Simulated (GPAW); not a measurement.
# Magnetic state of EuZnGe from several starts

A self-consistent run ends on one state, which hangs on the start. Several orders of EuZnGe are started in GPAW and their energies compared.

Program: GPAW 26.7.0. Level of theory: PBE with U = 6 eV on Eu f; plane waves with GPAW's PAW setups, scalar-relativistic. Results are calculated unless marked as measured.

## Step 1: The structure

The structure is hexagonal, space group P6_3/mmc (No. 194). Conventional cell: a = 4.280 Å, b = 4.280 Å, c = 8.662 Å, α = 90.00°, β = 90.00°, γ = 120.00°. Nearest to Eu lie 6 Zn at 3.29 Å and 6 Ge at 3.29 Å. Nearest to Zn lie 3 Ge at 2.47 Å and 6 Eu at 3.29 Å. Ge has 3 Zn at 2.47 Å and 6 Eu at 3.29 Å nearest. Farther neighbours are not listed.

The cell comes from a database of computed structures and need not be the stable phase.

## Step 2: Start 1: ferro ++

The parallel start comes first: it fits the smallest cell, keeps the most symmetry and shows whether parallel moments form. A Hubbard U of customary size acts on the open shell; it was not fitted to this crystal.

The input, order1.py:

```python
import json
import numpy as np
from ase import Atoms
from ase.parallel import paropen, parprint
from gpaw import GPAW

atoms = Atoms(['Eu', 'Eu', 'Zn', 'Zn', 'Ge', 'Ge'],
    cell=[[4.28010825, 0.0, 0.0],
         [-2.14005412, 3.70668248, 0.0],
         [0.0, 0.0, 8.66232078]],
    scaled_positions=[[0.0, 0.0, 0.5],
         [0.0, 0.0, 0.0],
         [0.66666667, 0.33333333, 0.75],
         [0.33333333, 0.66666667, 0.25],
         [0.66666667, 0.33333333, 0.25],
         [0.33333333, 0.66666667, 0.75]],
    pbc=True,
    magmoms=[7.0, 7.0, 0.0, 0.0, 0.0, 0.0])
atoms.calc = GPAW(mode={'name': 'pw', 'ecut': 700},
    xc='PBE',
    kpts={'size': (8, 8, 4), 'gamma': True},
    occupations={'name': 'fermi-dirac', 'width': 0.05},
    convergence={'density': 1e-05, 'energy': 1e-05},
    maxiter=200,
    setups={'Eu': ':f,6.0'},
    symmetry={'tolerance': 1e-4},
    txt='order1.txt')
e = atoms.get_potential_energy(force_consistent=True)
res = {'free_energy': e, 'energy_sigma0': atoms.get_potential_energy(), 'fermi_energy': atoms.calc.get_fermi_level()}
res['moments'] = atoms.get_magnetic_moments().tolist()
res['total'] = atoms.get_magnetic_moment()
parprint('site moments (muB):', np.round(res['moments'], 3))
parprint(f"total moment: {res['total']:.3f} muB")
parprint(f'free energy: {e:.6f} eV')
atoms.calc.write('order1.gpw')
n = atoms.calc.get_pseudo_density()
up, down = (atoms.calc.get_pseudo_density(spin=i) for i in (0, 1))
np.savez('grids.npz', density=n, spin=up - down)
with paropen('results.json', 'w') as f:
    json.dump(res, f)
```

Command:

```bash
> OMP_NUM_THREADS=1 mpirun -n 4 gpaw python order1.py > order1.log
```

The runs that follow: start 2: antiferro +-; order 3, typed as antiferro q=(0,1/2,0) +-+-; order 4, typed as antiferro q=(0,1/2,0) +--+; start 5: no spin polarisation; ranking. Settings of the main run: cutoff 700 eV, 8×8×4 k-mesh, fermi-dirac occupations, smearing width 0.05 eV, mesh matched on, collinear spin, starting moments 7 7 0 0 0 0 μB.

**Question.** What will these runs give for the largest site moment?

The site moments add up to 13.49 μB, near the cell's 14.09 μB; the rest lies between the atoms. The lowest state found is ferromagnetic, reached from the start ferro ++, with moments up to 6.78 μB. The two lowest states lie so close that the mesh, the functional or spin–orbit coupling could swap them.

* lowest state found: ferromagnetic (started as ferro ++)
* largest site moment: 6.78 μB
* next state: antiferromagnetic, 1.94 meV a seeded atom higher
* run without spin seeds, over the lowest: 10171 meV a seeded atom

Under a U a spinless open shell is left with part-filled orbitals, which the U penalises, so its energy is no clean measure of what the moments gain. This is the lowest of 5 finished starts, no proof of the ground state. The f shell is half filled, so the spin-only picture is fair.

Wall times in the study that this comes from, which may hold more runs than are used here (GPAW, whole script, PBE+U, EuZnGe, cutoff 700 eV), all on 4 MPI ranks of Intel Xeon 6975P-C (Granite Rapids), shared host:

| atoms | k-mesh | runs | wall time |
| --- | --- | --- | --- |
| 6 | 8×8×4 | 3 | 96 s to 6 min each |
| 12 | 8×4×4 | 2 | 23 to 26 min each |

[Logs and program files are shortened in this print: banners, set-up blocks, solver, clock and traceback lines can be left out without a mark of their own.]

[Logs are printed without paths, hosts, clocks, repeated set-up lines and the standing remarks that a program may print on its own settings, such as how far it seeks lower states.]

[Hosts, paths, dates, database ids (printed as entryN), source tags and the programs' standing remarks are cut or masked in the printed files.]

[Where a cell is said to come from a database of computed structures, the database is the Materials Project.]
